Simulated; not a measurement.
## Generalised stacking fault on (110) of BePd (80 atoms): a reference run and its variants

The cell holds 80 atoms: 40 Be and 40 Pd. Its edges and angles: a = 5.626 Å, b = 7.956 Å, c = 19.913 Å, α = 90.0°, β = 87.3°, γ = 90.0°. It derives from BePd (CsCl-type). CsCl-type BePd (a = 2.813 Å), cell with z along [110], 2 x 2 x 5 periods; the third cell vector is tilted by 0.333 of [001] and lengthened by 0 Å, so the cell holds one fault; displaced by a Gaussian of 0.01 Å.

Geometry: as built.

Reference run: Kohn-Sham DFT, PBE, PAW (set soft_2), plane waves, cutoff 420 eV, k-mesh 4×3×1, cold smearing of 0.15 eV.

* r.m.s. force component: 0.4282 eV/Å
* pressure: 4.532 GPa
* spacing of highest filled and lowest empty level: 0.0025 eV
* SCF cycles: 9
* time: 48 s on 8 threads of Intel Xeon 6975P-C (Granite Rapids), shared host

Variants, in no order:
A. Γ point alone
B. cutoff 300 eV
C. k-mesh 5×4×2
D. support functions high
E. support functions low

Q: Order the variants from the smallest to the largest r.m.s. change of the forces.

D, E, B, C, A.

```tsv
variant	Δ force, r.m.s. (meV/Å)	share of r.m.s. force (%)
D. support functions high	0.183	0.0427
E. support functions low	0.592	0.138
B. cutoff 300 eV	4.35	1.02
C. k-mesh 5×4×2	8.91	2.08
A. Γ point alone	162	37.9
```

The cell is under 6 Å thick along one periodic direction, so every atom has periodic images of itself close by, which move with it and show among its neighbours and in g(r).

[Logs are printed without paths, hosts, clocks, repeated set-up lines and the standing remarks that a program may print on its own settings, such as how far it seeks lower states.]

[Hosts, paths, dates, database ids (printed as entryN), source tags and the programs' standing remarks are cut or masked in the printed files.]
